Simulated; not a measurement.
# The self-interstitial F_i (6-fold void) in InF3 (R-3c) at charge 0, part 2 of 2

How does the lattice of InF3 (R-3c) respond to F_i (6-fold void) at charge 0, and which states lie at the filling edge? The model is a cell of 64 host atoms with 1 F put in.

Plane-wave PAW DFT, PBEsol; relaxation and single points of a defect supercell.

So far: Set-up; Relaxation, PBEsol.

**2. Relaxation, PBEsol (continued)**

Level of this step: plane-wave PAW DFT, PBEsol; relaxation of all atoms of a defect supercell.

Step by step:

| step | energy less that of the first step (eV) | largest force component (eV/Å) |
| --- | --- | --- |
| 1 | 0.0000 | 1.7965 |
| 2 | -1.2869 | 0.6260 |
| 3 | -1.5519 | 0.2835 |
| 4 | -1.6078 | 0.1286 |
| 5 | -1.6203 | 0.0839 |
| 6 | -1.6460 | 0.1691 |
| 7 | -1.6815 | 0.2493 |
| 8 | -1.7380 | 0.2924 |
| 9 | -1.8094 | 0.2415 |
| 10 | -1.8650 | 0.2652 |
| 11 | -1.9103 | 0.2720 |
| 12 | -1.9260 | 0.3607 |
| 13 | -1.9421 | 0.1745 |
| 14 | -1.9538 | 0.2161 |
| 15 | -1.9596 | 0.0682 |
| 16 | -1.9588 | 0.0563 |
| 17 | -1.9609 | 0.0215 |
| 18 | -1.9611 | 0.0056 |

Relaxation step 16 was tried and not accepted.

The atoms that moved most (Å, from the sites as typed, ahead of the random displacement, the mean shift of all atoms taken out):

| atom | dx | dy | dz | length |
| --- | --- | --- | --- | --- |
| F65 | -1.031 | -0.182 | -0.562 | 1.188 |
| F38 | -0.612 | 0.034 | -0.744 | 0.964 |
| F35 | -0.127 | -0.100 | 0.151 | 0.221 |
| F23 | 0.108 | -0.027 | -0.109 | 0.156 |
| F12 | 0.083 | 0.087 | 0.093 | 0.152 |
| F39 | -0.091 | -0.038 | 0.105 | 0.145 |
| F13 | 0.057 | 0.083 | -0.066 | 0.121 |
| F44 | -0.055 | -0.059 | -0.063 | 0.103 |

The largest force component ends at 0.0056 eV/Å, within the tolerance of 0.02 eV/Å. The energy fell by 1.96 eV, counted from the randomly displaced start.

Neighbours of F65 at the end:

| atom | distance (Å) |
| --- | --- |
| F38 | 1.964 |
| In34 | 2.196 |
| In1 | 2.214 |
| F35 | 2.469 |
| F23 | 2.615 |
| F13 | 2.660 |
| F12 | 2.681 |
| F40 | 2.838 |

**3. Single point**

Defect states can disperse in a cell of this size, so the energy is taken again at a 2×2×2 shifted mesh, on the relaxed structure. This run also reports how far each state near the gap is spread, and the spin density at the nuclei.

The sampling is now a 2×2×2 shifted mesh.

Input file q0_M1.point/input.yaml:

```yaml
crystal:
  checkpoint: "../q0_M1.relax.run"
  host: checkpoint
basis:
  ecutwfc: 420
  xc_grid: 2
hamiltonian:
  xc: pbesol
kpoints:
  mp_grid: { grid: [2, 2, 2], shift: [0.5, 0.5, 0.5] }
magnetization:
  spin_polarized: true
  initial_magnetization: 1
  spin_locking: { lock_magnetization: hard }
scf:
  occupations: { method: fermi_dirac, width: 0.01 }
  max_iter: 60
output:
  forces: true
  eigenvalues: true
  charged_corrections:
    epsilon: [2.34, 2.34, 2.39]
    static_epsilon: [6.02, 6.02, 6.89]
    defect_position: [0.087261, 0.087261, 0.087261]
  eigenstates: { localisation: true }
  populations: true
  efg: {}
  band_densities: [{ bands: [v1, v1] }, { bands: [c1, c1] }]
  write_density: true
  write_potential: true
  volumetric_format: npy
  elf: true
checkpoint:
  read: "../q0_M1.relax.run"
  write: "../q0_M1.point.run"
  compress: false
  write_wavefunctions: false
  write_every: 100000
```

Command:

```console
$ dft run input.yaml --threads 4 --pin off --max-ram 7536MiB --backend cpu --events-out ev --progress --plain --runs-dir out
```

Numbers of over 12 decimals in the logs are rounded to 6 here.

Log:

```text
[...]
crystal.checkpoint: the structure is that of <dir>, a `relax` run, at its step 18: its result, under pbesol at a charge of 0 e; 65 atoms read, 0 with a starting moment; crystal.structure_sha256 for this input is
In: output.efg is read without spin–orbit coupling, which moves field gradients at and beside such atoms by some per cent and up to a factor of two; PAW files take it under magnetization.noncollinear and magnetization.spin_orbit
[...]
Crystal: 65 atoms, lattice volume = 974.261 Å³
Basis set: ecut = 420 eV, 19017 PW (Γ), exchange–correlation on 160×160×160 points (8 copies of the dense FFT grid, shifted against one another)
Bands: 341, of which v1, the nominal top of the filled ones, is band 276 counted from 1 (275 counted from 0)
Symmetry: 1 space group operations
[...]
k-points: 4 of 8 (time reversal used)
[...]
Stability of the state it starts from, as read at its close in the collinear treatment: not read negative (Ritz values of 1 − χ₀K, real part plus size of imaginary part, from 0.96 to 1.2, by its mixing steps under no symmetry); [...]
Starting moments: Σ|m| = 1 μB on 65 of 65 sites; this step starts from the density that it was given
[...]
iter 1 solved again at ethr=4.19e-8 eV; its pass at ethr=3.10e-3 eV (dr2=2.31e-4 eV) is discarded
[...]
SCF iter   6: F=-127649.870189 eV  HF=-127649.870189 eV  |F-HF|=4.45e-9  |Δ(HF+E_count)|=   1.18e-7  Δρ=1.50e-6 (↑9.38e-7 ↓1.50e-6)  dr2=4.67e-8  dr2_m=1.61e-9  M=1.000 μB ∫|m|=1.116 μB  ethr=1.81e-11  ⟨swp⟩=5.0  Hψ=15236  notcnv=0
SCF 1 converged in 6 iterations: F = -127649.870189 eV  dr2 = 4.67e-8
[...]
SCF converged after 6 iterations
[...]
Magnetization: 1.0000 μB (276.0000 up, 275.0000 down)
Absolute magnetization: 1.1190 μB (∫|ρ↑−ρ↓|, with the PAW one-centre terms)
[...]
Per-site moments (μB) at R_I (Å): [(-0.00130579, 0.857201), (-2.2295721195713584e-6, 0.857919), (-1.4562878969733312e-5, 0.857693), [... 62 left out ...]
Free energy (F): -127649.870189 eV
[...]
Internal energy: -127649.870189 eV  (E = F + TS)
E sigma→0 (E₀):  -127649.870189 eV
Fermi energy:    1.807264 (↑ 3.260547, ↓ 1.803221) eV
[...]
--- Forces (eV/Å), atoms counted from 1 ---
  atom   1  In     0.00221101    -0.00186639    -0.00499263
  atom   2  In    -0.00069917     0.00038833     0.00229354
  [... 9 atoms left out ...]
  atom  12  F      0.00004793    -0.00166240    -0.00224108
  atom  13  F     -0.00159518    -0.00341059     0.00126713
  [... 4 atoms left out ...]
  atom  18  In     0.00388551    -0.00098837     0.00008413
  [... 4 atoms left out ...]
  atom  23  F     -0.00288208     0.00091851    -0.00116879
  atom  24  F     -0.00123809    -0.00120052    -0.00060487
  [... 9 atoms left out ...]
  atom  34  In    -0.00545649    -0.00034524    -0.00133176
  atom  35  F     -0.00244323     0.00147658    -0.00536961
  [... 2 atoms left out ...]
  atom  38  F     -0.00192466    -0.00253340    -0.00426215
  [... 26 atoms left out ...]
  atom  65  F      0.00066559     0.00168687     0.00716704
  max |Σ_I F_I| component: 8.05e-6 eV/Å
--- PAW observables at the nuclei: V_zz in 10²¹ V/m², potentials from the cell's mean, atoms counted from 1 ---
  atom   1  In V_zz =    +5.299280   η = 0.3094   by run symmetry: allowed
            electrostatic potential = -7933.561446 V   contact ρ = 1131234.656311 e/Å³   contact ρ_s (e/Å³): all electrons -0.450919, valence -0.441260
  [... 20 lines on atoms farther from the defect left out ...]
  atom  12  F  V_zz =   +13.557256   η = 0.2396   by run symmetry: allowed
[...]
atom  13  F  V_zz =   +13.123405   η = 0.2820   by run symmetry: allowed
[...]
atom  18  In V_zz =    -1.909312   η = 0.5362   by run symmetry: allowed
[...]
atom  23  F  V_zz =   +13.224426   η = 0.2794   by run symmetry: allowed
[...]
atom  24  F  V_zz =   +12.996507   η = 0.2705   by run symmetry: allowed
[...]
atom  34  In V_zz =    +5.229222   η = 0.3012   by run symmetry: allowed
[...]
atom  35  F  V_zz =   +13.392694   η = 0.1838   by run symmetry: allowed
[...]
atom  38  F  V_zz =   +24.438314   η = 0.3661   by run symmetry: allowed
[...]
atom  65  F  V_zz =   +15.041274   η = 0.8681   by run symmetry: allowed
[...]
--- Band table (eV; the first three rows and the last of 8) ---
[...]
[... further k-points left out ...]
--- Löwdin populations: 65 sites ---
  site symbol       q [e]    m [muB]
     0     In     11.5348    -0.0097
     1     In     11.5137    -0.0000
  [... 9 atoms left out ...]
    11      F      7.4591     0.0043
    12      F      7.4598     0.0006
  [... 4 atoms left out ...]
    17     In     11.5148    -0.0002
  [... 4 atoms left out ...]
    22      F      7.4603     0.0042
    23      F      7.4634     0.0004
  [... 9 atoms left out ...]
    33     In     11.5309    -0.0094
    34      F      7.4574     0.0163
  [... 2 atoms left out ...]
    37      F      7.2262     0.5196
  [... 26 atoms left out ...]
    64      F      7.2645     0.3904
  spilling = 0.002894 (of n_electrons = 551.000000)
--- Band densities, each state counted as filled ---
  window                                       electrons  max residual (eV)  cut levels
  bands: [v1, v1]                    1.000000 + 1.000000             3.7e-5           0
  bands: [c1, c1]                    1.000000 + 1.000000             4.7e-5           0
```

Wall time 4.5 min (4 threads of Arm Neoverse V1, shared host); peak memory 6.2 GiB.

The column dr2 measures how far the density is from self-consistency, as an energy; F and HF (Harris–Foulkes) agree once it is small.

Under PBEsol at a 2×2×2 shifted mesh the largest force component on this structure is 0.01 eV/Å.

States next to the filling edge at the first k-point, on the run's own zero (eigenstates.tsv). The participation number counts the atoms that a state is spread over, of 65; bands count from 0.

| spin | band | energy (eV) | occupation | participation | largest share on | share |
| --- | --- | --- | --- | --- | --- | --- |
| down | 269 | 0.948 | 1.00 | 40.2 | F20 | 0.05 |
| down | 270 | 0.968 | 1.00 | 40.8 | F13 | 0.05 |
| down | 271 | 0.977 | 1.00 | 43.3 | F23 | 0.04 |
| down | 272 | 0.990 | 1.00 | 36.9 | F28 | 0.05 |
| down | 273 | 1.018 | 1.00 | 14.8 | F23 | 0.17 |
| down | 274 | 1.128 | 1.00 | 10.1 | F65 | 0.18 |
| down | 275 | 2.487 | 0.00 | 2.6 | F38 | 0.49 |
| down | 276 | 5.392 | 0.00 | 58.0 | In1 | 0.03 |
| down | 277 | 6.752 | 0.00 | 59.1 | In34 | 0.03 |
| down | 278 | 7.508 | 0.00 | 39.0 | In34 | 0.08 |
| down | 279 | 7.522 | 0.00 | 37.2 | In1 | 0.09 |
| up | 270 | 0.944 | 1.00 | 35.1 | F24 | 0.05 |
| up | 271 | 0.963 | 1.00 | 37.3 | F23 | 0.07 |
| up | 272 | 0.971 | 1.00 | 42.1 | F28 | 0.07 |
| up | 273 | 0.986 | 1.00 | 36.4 | F23 | 0.07 |
| up | 274 | 1.008 | 1.00 | 20.7 | F12 | 0.13 |
| up | 275 | 1.123 | 1.00 | 7.2 | F35 | 0.22 |
| up | 276 | 5.386 | 0.00 | 57.9 | In1 | 0.03 |
| up | 277 | 6.743 | 0.00 | 58.9 | In34 | 0.03 |
| up | 278 | 7.491 | 0.00 | 38.2 | In34 | 0.07 |
| up | 279 | 7.502 | 0.00 | 35.3 | In34 | 0.08 |
| up | 280 | 7.534 | 0.00 | 33.5 | In41 | 0.08 |

Under PBEsol at the first k-point of a 2×2×2 shifted mesh, the highest filled state is spin down, spread over 10 of 65 atoms, and the lowest empty one, 1.36 eV above it, is spin down, spread over 3 of 65 atoms.

Valence electrons by atom (Löwdin), nearest atoms first, with the excess over far atoms of the same element, which can also hold differences between inequivalent host sites (the log counts sites from 0):

| atom | distance from the centre (Å) | electrons | excess |
| --- | --- | --- | --- |
| F65 | 1.20 | 7.264 | -0.196 |
| F13 | 2.27 | 7.460 | 0.000 |
| F23 | 2.28 | 7.460 | 0.000 |
| F24 | 2.29 | 7.463 | 0.003 |
| F12 | 2.39 | 7.459 | -0.001 |
| In1 | 2.51 | 11.535 | 0.020 |
| F35 | 2.51 | 7.457 | -0.003 |
| F38 | 3.10 | 7.226 | -0.234 |

The largest moments in the atoms' spheres: F38 0.49, F65 0.37, F44 0.09, F35 0.02, F12 0.00, F23 0.00 μB.

Contact couplings A = (2/3) μ0 ge μB gN μN ρs / (2S h), for each element's most abundant magnetic isotope:

| atom | isotope | distance from the centre (Å) | contact spin density (e/Å³) | A (MHz) |
| --- | --- | --- | --- | --- |
| F65 | 19F | 1.20 | 0.237 | 147.6 |
| F38 | 19F | 3.10 | 0.164 | 102.0 |
| F44 | 19F | 5.36 | 0.151 | 94.0 |
| In1 | 115In | 2.51 | -0.451 | -65.8 |
| In34 | 115In | 3.12 | -0.415 | -60.6 |
| In49 | 115In | 5.93 | -0.0880 | -12.8 |
| In42 | 115In | 5.82 | -0.0834 | -12.2 |
| F35 | 19F | 2.51 | 0.0182 | 11.3 |
| F56 | 19F | 4.08 | -0.0125 | -7.8 |
| F37 | 19F | 3.87 | -0.0118 | -7.4 |

Spin density in the ac plane at fractional y = 0.087, through the centre, with atoms of F within 0.45 Å of it.

Ten even steps from '0' (-0.45 × 1e-2 e/Å³) to '9' (7.21 × 1e-2 e/Å³), each cell a mean:
```
00000000000000000000000000000000
00000000000000000000000000000000
00000000000000000000000000000000
00000000000000000000000000000000
00000000000000000000000000000000
00000000000000000000000000000000
00000000000000000000000000000000
00000000000000000000000000000000
00000000000000000000000000000000
00000000000000000000000000000000
00000000000000000000000000000000
00000000000000000000000000000000
00000000000000000000000000000000
00000000000000000000000000000000
00000000000000000000000000000000
00000000000000000000000000000010
00000000000000000000000000000011
00000000000000000000000000000000
00000000000000000000000000000000
21000000000000000000000000000002
94100000000000000000000000000005
77310000000000000000000000000011
01210000000000000000000000000000
00000000000000000000000000000000
```
Columns run along a (11.5 Å), rows up along c (11.5 Å). Atoms in or near the plane, at fractional coordinates: F at (0.44, 0.31), F at (0.19, 0.38), F at (0.44, 0.81), F at (0.19, 0.86), F at (0.92, 0.33), F at (0.69, 0.36), F at (0.94, 0.81), F at (0.69, 0.88).

ELF in the ac plane at fractional y = 0.087, through the centre, with atoms of F within 0.45 Å of it. It is the smooth field of the valence electrons, not physical close to the nuclei.

Values, 13 rows by 16 columns, each cell a mean:
```
0.18 0.21 0.43 0.20 0.02 0.09 0.18 0.20 0.16 0.35 0.61 0.28 0.02 0.08 0.16 0.20
0.18 0.31 0.76 0.70 0.22 0.24 0.72 0.55 0.18 0.32 0.75 0.71 0.23 0.24 0.70 0.53
0.64 0.12 0.49 0.75 0.45 0.08 0.51 0.77 0.66 0.12 0.42 0.70 0.38 0.08 0.54 0.77
0.51 0.17 0.03 0.16 0.12 0.04 0.07 0.30 0.48 0.16 0.01 0.08 0.06 0.05 0.08 0.33
0.02 0.01 0.01 0.03 0.02 0.18 0.39 0.15 0.02 0.01 0.01 0.04 0.02 0.22 0.43 0.17
0.06 0.01 0.00 0.04 0.06 0.07 0.27 0.28 0.06 0.01 0.00 0.04 0.05 0.07 0.24 0.24
0.12 0.16 0.25 0.05 0.02 0.04 0.12 0.19 0.12 0.11 0.18 0.04 0.01 0.05 0.13 0.19
0.15 0.39 0.76 0.58 0.10 0.19 0.44 0.27 0.17 0.34 0.75 0.55 0.09 0.29 0.56 0.31
0.37 0.16 0.68 0.75 0.39 0.14 0.70 0.75 0.39 0.17 0.69 0.73 0.44 0.14 0.67 0.78
0.45 0.08 0.13 0.38 0.22 0.04 0.21 0.64 0.68 0.16 0.16 0.47 0.35 0.05 0.12 0.41
0.16 0.02 0.00 0.01 0.02 0.17 0.21 0.07 0.15 0.07 0.00 0.01 0.02 0.03 0.32 0.46
0.69 0.17 0.01 0.07 0.04 0.18 0.49 0.31 0.03 0.00 0.00 0.02 0.03 0.08 0.19 0.69
0.33 0.14 0.01 0.02 0.05 0.04 0.14 0.17 0.07 0.04 0.03 0.01 0.02 0.05 0.11 0.20
```
Columns run along a (11.5 Å), rows up along c (11.5 Å). Atoms in or near the plane, at fractional coordinates: F at (0.44, 0.31), F at (0.19, 0.38), F at (0.44, 0.81), F at (0.19, 0.86), F at (0.92, 0.33), F at (0.69, 0.36), F at (0.94, 0.81), F at (0.69, 0.88).

Valence density in the ac plane at fractional y = 0.087, through the centre, with atoms of F within 0.45 Å of it. It is the smooth field of the valence electrons, not physical close to the nuclei.

Ten steps, logarithmic in the rise over the least value, from '0' (0.01 × 1e0 e/Å³) to '9' (8.88 × 1e0 e/Å³), each cell a mean:
```
53222100000123554322321000012356
53345531000123444334664200012345
33247985211246643224798621124654
42136998421258974212589742125897
63112577531136896311246642113699
53100123321112465310001221111256
22100000111100122210000000110112
00000000001111000000000000111100
00000000001222210000000000123321
00000000001233320000000000123432
10000000000123431000000000012343
31100000000123443100000000012454
43223210000123554322210000012355
43346642000123454334554200123444
32247986211245543324798521135664
42125897421247874212599852124786
42102466421136886311257753112466
32000012211112455310012332111123
10000000001100122210000011001111
10000000001111000000000000001333
42000000001233210000000001111356
64200000001234320000000001111246
44210000000134431000000001122334
32210000000124442110000000112454
```
Columns run along a (11.5 Å), rows up along c (11.5 Å). Atoms in or near the plane, at fractional coordinates: F at (0.44, 0.31), F at (0.19, 0.38), F at (0.44, 0.81), F at (0.19, 0.86), F at (0.92, 0.33), F at (0.69, 0.36), F at (0.94, 0.81), F at (0.69, 0.88).

From the caveats of place-levels on the PBEsol run of this state at a 2×2×2 shifted mesh, each cut to its opening words:

- charge 0 (1 μB): its displacements don't fall off away from the defect: farther atoms stand 0.028 Å off the host's places

**4. Outcome**

```
charge                                                                 : 0
total moment                                                           : 1.00 μB, locked in the input
energy gained in the first finished relaxation of this state as set up : 1.96 eV, from the start as set up
largest displacement from the places given at the start                : 1.19 Å
neighbours of F65                                                      : F 1.96, In 2.20, In 2.21, F 2.47, F 2.61, F 2.66, F 2.68 Å
highest filled state at the first k-point                              : spin down, spread over 10 of 65 atoms
lowest empty state at the first k-point                                : 1.36 eV above it, spin down, spread over 3 of 65 atoms
largest moment in an atom's sphere                                     : 0.49 μB on F38
largest contact hyperfine coupling                                     : 148 MHz (19F, F65)
```

In words: At charge 0 the cell relaxes by 1.96 eV from its start (a figure that depends in part on that start) in its first finished relaxation; after the last one (PBEsol) atoms stand up to 1.19 Å from the places given at the start; at the first k-point the highest filled state is spread over 10 of 65 atoms and the lowest empty one lies 1.36 eV above it. place-levels (PBEsol) holds charge 0 at 1 μB, and puts (0/−1) at 1.28 eV above the valence top, with a gap of 4.17 eV. The energy fell by 1.961 eV from the randomly displaced start; against the sites as typed, F65 ends farthest off, by 1.19 Å, once the mean shift is taken out. F65 ends 1.20 Å from where it was put, so the defect's name tells the start alone. Keep in mind: PBEsol makes the gap too small and tends to spread out bound carriers; spin–orbit coupling, which can matter with heavy atoms, is left out.

[Logs are printed without paths, hosts, clocks, repeated set-up lines and the standing remarks that a program may print on its own settings, such as how far it seeks lower states.]

[Hosts, paths, dates, database ids (printed as entryN), source tags and the programs' standing remarks are cut or masked in the printed files.]

[A defect's name tells the site on which it was built; relaxed atoms can leave that site.]

[For some hosts the program warned that the k-mesh of the response run may be too coarse for force constants and the static dielectric constant; such warnings are not shown here.]
